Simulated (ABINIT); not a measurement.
An input for ABINIT 10.8.3.22 (patched build) (Na2H6Pt (Fm-3m)):

```
acell 3*1.0 Angstrom
rprim 
  0.000000000000 3.629315950000 3.629315950000
  3.629315950000 0.000000000000 3.629315950000
  3.629315950000 3.629315950000 0.000000000000
ntypat 3
znucl 11 1 78
natom 9
typat 1 1 2 2 2 2 2 2 3
xred 
  0.750000000000 0.750000000000 0.750000000000
  0.250000000000 0.250000000000 0.250000000000
  0.774464350000 0.774464350000 0.225535650000
  0.225535650000 0.774464350000 0.225535650000
  0.774464350000 0.225535650000 0.225535650000
  0.225535650000 0.225535650000 0.774464350000
  0.774464350000 0.225535650000 0.774464350000
  0.225535650000 0.774464350000 0.774464350000
  0.000000000000 0.000000000000 0.000000000000
pp_dirpath "pseudos"
pseudos "Na.upf, H.upf, Pt.upf"
ecut 38
ngkpt 2 2 2
nshiftk 1
shiftk 0 0 0
kptopt 1
chksymbreak 0
istwfk *1
occopt 1
irdwfk 1
optdriver 3
nband 53
ecuteps 3.2
inclvkb 2
awtr 1
symchi 1
indata_prefix "in"
outdata_prefix "out"
tmpdata_prefix "tmp"
```

```sh
abinit run.abi > log
```

Q: Estimate wall time and host memory on 1 MPI rank of Arm Neoverse V1, shared host.

It took 17 s; on shared hardware allow 8.7 s to 35 s. Peak host memory was 0.36 GiB.

[Paths, hosts, dates, memory and timing lines, banners, echoed tables and standing remarks are left out of the program output.]

[Logs are printed without paths, hosts, clocks, repeated set-up lines and the standing remarks that a program may print on its own settings, such as how far it seeks lower states.]

[Runs of the session that timed out or met a known fault of the program may be left out.]

[Hosts, paths, dates, database ids (printed as entryN), source tags and the programs' standing remarks are cut or masked in the printed files.]

[G0W0 gaps are taken among the corrected bands and points alone; a level outside them can change the order at an edge.]

[Where the unnamed code stands beside ABINIT at settings called matched, ABINIT's density can come from a denser mesh and the files from another edition; pairs whose starting gaps differed by over 0.03 eV were left out, so agreement reads better than it is.]
